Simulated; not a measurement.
# Sr2Bi3 (Pnna) as a reference phase

Aim: the relaxed structure and energy per atom of Sr2Bi3 (Pnna), a reference for formation energies.

Method: plane-wave PAW DFT, r2SCAN; relaxation of a reference phase for chemical potentials; PAW set soft_1.

### 1. The starting structure

It takes space group Pnna (No. 52, orthorhombic). The conventional cell has a = 15.680 Å, b = 6.869 Å, c = 6.661 Å, α = 90.00°, β = 90.00°, γ = 90.00°. Nearest to Sr lie 8 Bi at 3.47 to 3.79 Å. Sr has 8 Bi at 3.44 to 3.62 Å nearest. Nearest to Bi lie 2 Bi at 3.33 Å and 6 Sr at 3.51 to 3.62 Å. Nearest to Bi lie 3 Bi at 3.11 to 3.44 Å and 5 Sr at 3.44 to 3.79 Å. Farther neighbours are not listed.

### 2. Reference phase

Cell and atoms are relaxed together, until forces and stress fall under their thresholds.

Contents of r2scan/input.yaml:

```yaml
crystal:
  lattice:
    - [15.6802179, 0.0, 0.0]
    - [0.0, 6.869281, 0.0]
    - [0.0, 0.0, 6.6609792]
  atoms:
    - { symbol: Sr, position: [0.25, 0.0, 0.94103069] }
    - { symbol: Sr, position: [0.25, 0.5, 0.55896931] }
    - { symbol: Sr, position: [0.75, 0.0, 0.05896931] }
    - { symbol: Sr, position: [0.75, 0.5, 0.44103069] }
    - { symbol: Sr, position: [0.99989653, 0.75, 0.75] }
    - { symbol: Sr, position: [0.50010347, 0.25, 0.75] }
    - { symbol: Sr, position: [0.00010347, 0.25, 0.25] }
    - { symbol: Sr, position: [0.49989653, 0.75, 0.25] }
    - { symbol: Bi, position: [0.42751201, 0.75, 0.75] }
    - { symbol: Bi, position: [0.07248799, 0.25, 0.75] }
    - { symbol: Bi, position: [0.57248799, 0.25, 0.25] }
    - { symbol: Bi, position: [0.92751201, 0.75, 0.25] }
    - { symbol: Bi, position: [0.15486802, 0.93679175, 0.42192839] }
    - { symbol: Bi, position: [0.34513198, 0.06320825, 0.42192839] }
    - { symbol: Bi, position: [0.34513198, 0.43679175, 0.07807161] }
    - { symbol: Bi, position: [0.15486802, 0.56320825, 0.07807161] }
    - { symbol: Bi, position: [0.84513198, 0.06320825, 0.57807161] }
    - { symbol: Bi, position: [0.65486802, 0.93679175, 0.57807161] }
    - { symbol: Bi, position: [0.65486802, 0.56320825, 0.92192839] }
    - { symbol: Bi, position: [0.84513198, 0.43679175, 0.92192839] }
basis:
  ecutwfc: 500
  xc_grid: 2
hamiltonian:
  xc: r2scan
  pseudopotentials: { kind: paw, paw: { folder: soft_1 } }
kpoints:
  mp_grid: { grid: [3, 6, 6] }
scf:
  occupations: { method: fermi_dirac, width: 0.05 }
  max_iter: 150
output:
  forces: true
  stress: true
relax:
  f_tol: 0.01
  max_steps: 60
  cell: {}
checkpoint:
  write: "../r2scan.run"
  compress: false
  write_wavefunctions: false
  write_every: 100000
```

Launch:

```bash
> dft run input.yaml --threads 4 --pin off --max-ram 6594MiB --backend cpu --events-out ev --progress --plain --runs-dir out
```

Numbers of over 12 decimals in the logs are rounded to 6 here.

Output:

```text
[... repeated set-up lines and file paths are left out, and long positions are rounded to six places ...]
Engine: dft, aarch64-unknown-linux-gnu
Pseudopotentials: kind: paw
Pseudopotential: Sr, paw, valence charge 10, recommended cutoff 500 eV (meta_gga), soft_1/Sr.paw
Pseudopotential: Bi, paw, valence charge 15, recommended cutoff 500 eV (meta_gga), soft_1/Bi.paw
Functional definition: r2SCAN
  parameter k0 = 0.174
  parameter k1 = 0.065
  parameter a1 = 4.9479
  exchange = r2scan_x(k0 = k0, k1 = k1, a1 = a1)
  correlation = r2scan_c
Crystal: 20 atoms, lattice volume = 717.466 Å³
Basis set: ecut = 500 eV, 18217 PW (Γ), exchange–correlation on 240×108×100 points (8 copies of the dense FFT grid, shifted against one another)
Bands: 156, of which v1, the nominal top of the filled ones, is band 130 counted from 1 (129 counted from 0)
Symmetry: 8 space group operations
Space group: Pnna (ITA 52), of the structure as read, at distance tolerance 9.0e-5 Å
k-points: 32 of 108
Non-local potential: Sr, projectors of the file, l = 0: 3, l = 1: 2, l = 2: 2
Non-local potential: Bi, projectors of the file, l = 0: 2, l = 1: 2, l = 2: 2, l = 3: 1
PAW form: soft (Blöchl's): semilocal exchange-correlation on the pseudo side does not see the compensation charge
PAW frozen core: Sr, regenerated for the run's functional (the file was generated under x = pbe(κ = 0.804, μ = 0.219515), c = pbe(β = 0.066725))
PAW frozen core: Bi, regenerated for the run's functional (the file was generated under x = pbe(κ = 0.804, μ = 0.219515), c = pbe(β = 0.066725))
PAW one-centre angular grid: Sr, 302 points (default); XC on 160 Gauss nodes
PAW one-centre angular grid: Bi, 590 points (default); XC on 160 Gauss nodes
Initial density: superposition of atomic densities (chi_scale 0.1, normalization cell, long waves kept (reshape's long-wave potential 0.01 eV rms))
Initial wavefunctions: pseudopotential atomic-orbital guess
Functional: x = r2scan, c = r2scan; τ floored in thin density (d = 2e-4 eV/Å³)
SCF iter   1: F=—  HF=-177422.124575 eV  |F-HF|=—  |Δ(HF+E_count)|=         —  Δρ=2.98e-2  dr2=1.65e1  dr2_τ=4.59e-1  ethr=3.10e-3  ⟨swp⟩=10.8  Hψ=26373  notcnv=0  defer=157
preconditioner: auto → Kerker (q_TF=auto, 2.304 Å⁻¹)  [metal: Δε(μ)=0.019 eV  Ē_g=6.745 eV  σ=0.050 eV  W_gap=0.10  n_scr=158 (ndim 8)  ℏωp=12.1 eV  f_vac=0.000  D(μ)=5.89/eV (n_scr^D=22)]
SCF iter   2: F=—  HF=-177419.469797 eV  |F-HF|=—  |Δ(HF+E_count)|=    2.65e0  Δρ=1.80e-2  dr2=6.24e0  dr2_τ=3.32e-2  ethr=3.10e-3  ⟨swp⟩=3.0  Hψ=7394  notcnv=0  defer=400
SCF iter   3: F=—  HF=-177417.936711 eV  |F-HF|=—  |Δ(HF+E_count)|=    1.53e0  Δρ=3.82e-3  dr2=2.83e-1  dr2_τ=3.10e-3  ethr=2.40e-3  ⟨swp⟩=5.3  Hψ=11323  notcnv=0  defer=404
SCF iter   4: F=—  HF=-177417.912587 eV  |F-HF|=—  |Δ(HF+E_count)|=   2.41e-2  Δρ=1.34e-3  dr2=2.29e-2  dr2_τ=7.64e-4  ethr=1.09e-4  ⟨swp⟩=3.8  Hψ=7140  notcnv=0  defer=495
SCF iter   5: F=—  HF=-177417.922701 eV  |F-HF|=—  |Δ(HF+E_count)|=   1.01e-2  Δρ=3.92e-4  dr2=2.32e-3  dr2_τ=4.86e-5  ethr=8.81e-6  ⟨swp⟩=2.0  Hψ=6648  notcnv=0  defer=495
SCF iter   6: F=—  HF=-177417.923813 eV  |F-HF|=—  |Δ(HF+E_count)|=   1.11e-3  Δρ=1.13e-4  dr2=1.70e-4  dr2_τ=4.67e-6  ethr=8.92e-7  ⟨swp⟩=3.0  Hψ=9302  notcnv=0  defer=495
SCF iter   7: F=—  HF=-177417.923903 eV  |F-HF|=—  |Δ(HF+E_count)|=   8.93e-5  Δρ=3.39e-5  dr2=1.69e-5  dr2_τ=3.80e-7  ethr=6.54e-8  ⟨swp⟩=3.0  Hψ=9709  notcnv=0  defer=495
SCF iter   8: F=—  HF=-177417.923623 eV  |F-HF|=—  |Δ(HF+E_count)|=   2.80e-4  Δρ=1.13e-5  dr2=2.26e-6  dr2_τ=4.91e-8  ethr=6.51e-9  ⟨swp⟩=2.0  Hψ=6840  notcnv=0  defer=495
SCF iter   9: F=—  HF=-177417.923624 eV  |F-HF|=—  |Δ(HF+E_count)|=   5.24e-7  Δρ=4.52e-6  dr2=4.09e-7  dr2_τ=8.12e-9  ethr=8.67e-10  ⟨swp⟩=2.0  Hψ=7110  notcnv=0  defer=495
SCF iter  10: F=-177417.923624 eV  HF=-177417.923624 eV  |F-HF|=1.30e-8  |Δ(HF+E_count)|=   5.95e-8  Δρ=1.65e-6  dr2=5.51e-8  dr2_τ=1.10e-9  ethr=3.85e-11  ⟨swp⟩=5.0  Hψ=16321  notcnv=0
SCF 1 converged in 10 iterations: F = -177417.923624 eV  dr2 = 5.51e-8
  greatest PAW one-centre occupation: 0.988 electrons in one spin orbital (limit 2), on the Sr atom at site 7 (counted from 0), in its partial waves of l = 0
relax step   1: F+E_penalty+E_count = -177417.92362357 eV  Δ(F+E_penalty+E_count) = +0.000e0 eV  max|allowed force component| = 3.347e-2 eV/Å  Δτ_max = 0.0000 Å  P = -0.116 GPa  Ω = 717.466 Å³  (10 SCF iters, dr2 threshold 1.00e-7 eV, accepted)
[... the SCF cycles and remarks between the steps are left out from here to the last step ...]
relax step   2: F+E_penalty+E_count = -177417.92739942 eV  Δ(F+E_penalty+E_count) = -3.776e-3 eV  max|allowed force component| = 1.423e-2 eV/Å  Δτ_max = 0.0097 Å  P = +0.040 GPa  Ω = 714.987 Å³  energy of the carried Pulay correction = +1.050e-4 eV  (7 SCF iters, dr2 threshold 7.20e-8 eV, accepted)
relax step   3: F+E_penalty+E_count = -177417.92809311 eV  Δ(F+E_penalty+E_count) = -6.937e-4 eV  max|allowed force component| = 5.758e-3 eV/Å  Δτ_max = 0.0061 Å  P = +0.021 GPa  Ω = 715.450 Å³  energy of the carried Pulay correction = +8.541e-5 eV  (7 SCF iters, dr2 threshold 2.66e-8 eV, accepted)
Basis set: ecut = 500 eV, 18201 PW (Γ), exchange–correlation on 240×100×100 points (8 copies of the dense FFT grid, shifted against one another)
Initial wavefunctions: pseudopotential atomic-orbital guess (no wavefunctions were taken with the density)
iter 1 solved again at ethr=4.87e-7 eV; its pass at ethr=3.10e-3 eV (dr2=1.27e-3 eV) is discarded
SCF iter   1: F=—  HF=-177417.929043 eV  |F-HF|=—  |Δ(HF+E_count)|=         —  Δρ=1.82e-5  dr2=5.73e-8  dr2_τ=3.85e-8  ethr=4.87e-7  ⟨swp⟩=5.4  Hψ=41704  notcnv=0
eigensolver tolerance schedule: the retry pair's looser diagonalisation over-reported the residual by 22070.68 of it (diagonalisation noise at an unbounded share of the residual, at the tolerance the schedule requests for it); [...]
SCF iter   2: F=—  HF=-177417.928011 eV  |F-HF|=—  |Δ(HF+E_count)|=   1.03e-3  Δρ=9.19e-6  dr2=1.39e-8  dr2_τ=1.52e-7  ethr=2.20e-11  ⟨swp⟩=4.8  Hψ=15664  notcnv=0
SCF iter   3: F=—  HF=-177417.928021 eV  |F-HF|=—  |Δ(HF+E_count)|=   9.85e-6  Δρ=2.02e-6  dr2=1.36e-9  dr2_τ=7.29e-9  ethr=5.34e-12  ⟨swp⟩=2.0  Hψ=9197  notcnv=0
SCF iter   4: F=—  HF=-177417.928022 eV  |F-HF|=—  |Δ(HF+E_count)|=   4.97e-7  Δρ=1.57e-7  dr2=3.35e-10  dr2_τ=1.14e-11  ethr=1.00e-12  ⟨swp⟩=2.0  Hψ=7021  notcnv=0
SCF iter   5: F=-177417.928022 eV  HF=-177417.928022 eV  |F-HF|=2.91e-11  |Δ(HF+E_count)|=  5.24e-10  Δρ=5.13e-8  dr2=5.01e-11  dr2_τ=1.63e-12  ethr=1.00e-12  ⟨swp⟩=5.0  Hψ=15946  notcnv=0
SCF 4 converged in 5 iterations: F = -177417.928022 eV  dr2 = 5.01e-11
relax step   4: F+E_penalty+E_count = -177417.92802170 eV  Δ(F+E_penalty+E_count) = +7.141e-5 eV  max|allowed force component| = 5.758e-3 eV/Å  Δτ_max = 0.0000 Å  P = +0.021 GPa  Ω = 715.450 Å³  stress off target by 2.72e-2 GPa  SCF on the basis re-selected at this cell (its energy is not comparable with the rows above)  (5 SCF iters)
basis re-selected at this cell: Δ(F+E_penalty+E_count) = +7.141e-5 eV, ΔP = -0.000 GPa vs the last step (what re-selecting the basis moved, of the pressure what is left beyond the Pulay correction that the steps carried, after the strain that the cell walked [...]
SCF converged after 5 iterations
Free energy (F): -177417.928022 eV
Harris-Foulkes:  -177417.928022 eV  (|F-HF|=2.91e-11)
Internal energy: -177417.889391 eV  (E = F + TS)
E sigma→0 (E₀):  -177417.908706 eV
Entropy (-TS):   -0.038631 eV (-1.932 meV/atom)
Fermi energy:    8.933521 eV
--- Per-component energies (eV) ---
  E_band       = -2277.516692
  E_kinetic    = 4922.034651
  E_local      = -22509.916986  (includes V_loc(G=0)·N_el)
  E_nonlocal   = 6750.751969
  E_hartree    = 7727.285745
  E_xc         = -2994.944405
  E_vxc        = -3043.569863  (∫ρ·V_xc dr)
  E_paw        = -149981.243050  (= ΣΔE_a)
  E_vpaw       = -4034.917428  (= ΣTr[D̂ρ^β])
  E_aug_tail   = 0.001615  (compensation charges beyond the density's cutoff)
  E_vtau       = 183.527761  (kinetic-family band-sum trace: ∫τ·v_τ [+ j·A + Jᵃ·Aᵃ] dr)
  E_ewald      = -21341.194980
  E_core_change = 9.336051  (= ΣΔE_core)
  E_smearing   = -0.038631  (= −TS)
  E_closure    = -0.000000  (closes the sum)
  Σ components = -177417.928022   (vs F -177417.928022, Δ=0.00e0)
--- Forces (eV/Å), atoms counted from 1 ---
  atom   1  Sr     0.00000000    -0.00000000     0.00056903
  atom   2  Sr    -0.00000000    -0.00000000    -0.00056903
  atom   3  Sr    -0.00000000     0.00000000    -0.00056903
  atom   4  Sr     0.00000000     0.00000000     0.00056903
  atom   5  Sr     0.00106793    -0.00000000    -0.00000000
  atom   6  Sr    -0.00106793    -0.00000000     0.00000000
  atom   7  Sr    -0.00106793     0.00000000     0.00000000
  atom   8  Sr     0.00106793     0.00000000    -0.00000000
  atom   9  Bi    -0.00186418     0.00000000    -0.00000000
  atom  10  Bi     0.00186418    -0.00000000     0.00000000
  atom  11  Bi     0.00186418     0.00000000     0.00000000
  atom  12  Bi    -0.00186418     0.00000000    -0.00000000
  atom  13  Bi     0.00575820    -0.00115741    -0.00125156
  atom  14  Bi    -0.00575820     0.00115741    -0.00125156
  atom  15  Bi    -0.00575820    -0.00115741     0.00125156
  atom  16  Bi     0.00575820     0.00115741     0.00125156
  atom  17  Bi    -0.00575820     0.00115741     0.00125156
  atom  18  Bi     0.00575820    -0.00115741     0.00125156
  atom  19  Bi     0.00575820     0.00115741    -0.00125156
  atom  20  Bi    -0.00575820    -0.00115741    -0.00125156
  max |Σ_I F_I| component: 1.39e-17 eV/Å
--- Stress (GPa, compression-positive) ---
        0.019076       0.000000      -0.000000
        0.000000       0.017756       0.000000
       -0.000000       0.000000       0.027191
  P = ⅓ Tr σ = 0.0213 GPa (0.213 kbar)
--- Relaxed structure (3 steps of the walk, 3 accepted, 1 SCFs on fresh bases) ---
  F+E_penalty+E_count = -177417.92802170 eV   max|allowed force component| = 5.758e-3 eV/Å   (the final SCF, on the basis selected at the relaxed cell)
  cell:  # Å, volume = 715.4498 Å³
    - [15.719877, 0, -6.552379045920623e-19]
    - [0, 6.844853, 0]
    - [-2.7834600777705454e-19, 0, 6.649146]
  atoms:
    - { symbol: Sr, position: [0.25, 0, 0.939869] }
    - { symbol: Sr, position: [0.25, 0.5, 0.560131] }
    - { symbol: Sr, position: [0.75, 0, 0.060131] }
    - { symbol: Sr, position: [0.75, 0.5, 0.439869] }
    - { symbol: Sr, position: [1.000074, 0.75, 0.750000] }
    - { symbol: Sr, position: [0.499926, 0.25, 0.750000] }
    - { symbol: Sr, position: [-7.417810906927071e-5, 0.25, 0.25] }
    - { symbol: Sr, position: [0.500074, 0.75, 0.25] }
    - { symbol: Bi, position: [0.426666, 0.75, 0.750000] }
    - { symbol: Bi, position: [0.073334, 0.25, 0.750000] }
    - { symbol: Bi, position: [0.573334, 0.25, 0.25] }
    - { symbol: Bi, position: [0.926666, 0.75, 0.25] }
    - { symbol: Bi, position: [0.155352, 0.937837, 0.421801] }
    - { symbol: Bi, position: [0.344648, 0.062163, 0.421801] }
    - { symbol: Bi, position: [0.344648, 0.437837, 0.078199] }
    - { symbol: Bi, position: [0.155352, 0.562163, 0.078199] }
    - { symbol: Bi, position: [0.844648, 0.062163, 0.578199] }
    - { symbol: Bi, position: [0.655352, 0.937837, 0.578199] }
    - { symbol: Bi, position: [0.655352, 0.562163, 0.921801] }
    - { symbol: Bi, position: [0.844648, 0.437837, 0.921801] }
```

Wall time 14 min (4 threads of Arm Neoverse N1, shared host); peak memory 5 GiB.

Relaxation path:

```csv
step,energy less that of the first step (eV),largest force component (eV/Å),pressure (GPa),volume (Å³)
1,0.0000,0.0335,-0.12,717.47
2,-0.0038,0.0142,0.04,714.99
3,-0.0045,0.0058,0.02,715.45
4*,-0.0044,0.0058,0.02,715.45
```

Relaxation steps marked * repeat the geometry before them on a plane-wave basis chosen anew for their cell, so energy and pressure can jump there.

The run keeps the 8 symmetry operations that it works with, so distortions that break them were not tested.

```csv
"conventional cell, symmetrised",before,after,change
a (Å),15.680,15.720,+0.3 %
b (Å),6.869,6.845,-0.4 %
c (Å),6.661,6.649,-0.2 %
volume (Å³/atom),35.87,35.77,-0.3 %
```

The atoms that moved most (Å, as changes of fractional coordinates times the final cell):

```csv
atom,dx,dy,dz,length
Bi11,0.013,0.000,0.000,0.013
Bi12,-0.013,0.000,0.000,0.013
Bi10,0.013,0.000,0.000,0.013
Bi9,-0.013,0.000,0.000,0.013
Bi16,0.008,-0.007,0.001,0.010
Bi13,0.008,0.007,-0.001,0.010
Bi20,-0.008,0.007,-0.001,0.010
Bi15,-0.008,0.007,0.001,0.010
```

The relaxed structure:

```
Sr Bi
1.0
    15.71988    0.00000    0.00000
     0.00000    6.84485    0.00000
     0.00000    0.00000    6.64915
Sr Bi
8 12
Direct
  0.25000 0.00000 0.93987
  0.25000 0.50000 0.56013
  0.75000 0.00000 0.06013
  0.75000 0.50000 0.43987
  0.00007 0.75000 0.75000
  0.49993 0.25000 0.75000
  0.99993 0.25000 0.25000
  0.50007 0.75000 0.25000
  0.42667 0.75000 0.75000
  0.07333 0.25000 0.75000
  0.57333 0.25000 0.25000
  0.92667 0.75000 0.25000
  0.15535 0.93784 0.42180
  0.34465 0.06216 0.42180
  0.34465 0.43784 0.07820
  0.15535 0.56216 0.07820
  0.84465 0.06216 0.57820
  0.65535 0.93784 0.57820
  0.65535 0.56216 0.92180
  0.84465 0.43784 0.92180
```

This step gave:

```
energy per atom on the program's zero : -8870.8954 eV
```

The relaxation ends with a largest force component of 0.0058 eV/Å and a pressure of 0.02 GPa.

### 3. Results

```
formation energy from Sr (fcc) and Bi (A7 rhombohedral) : -0.843 eV/atom
volume per atom, start and end                          : 35.87 and 35.77 Å³
cell vectors at the end, lengths                        : 15.720, 6.845, 6.649 Å
```

In words: The cell shrank by 0.3 % in volume. From the first step to the last the energy fell by 0.004 eV, across changes of basis, and the largest move was 0.013 Å (Bi11 and 3 other atoms alike). The energy per atom is on the program's own zero and has a meaning only in differences between runs alike.

[Logs are printed without paths, hosts, clocks, repeated set-up lines and the standing remarks that a program may print on its own settings, such as how far it seeks lower states.]

[Elemental Th, Pa, Ac and Ra were run at their measured lattice, without relaxation.]

[Hosts, paths, dates, database ids (printed as entryN), source tags and the programs' standing remarks are cut or masked in the printed files.]
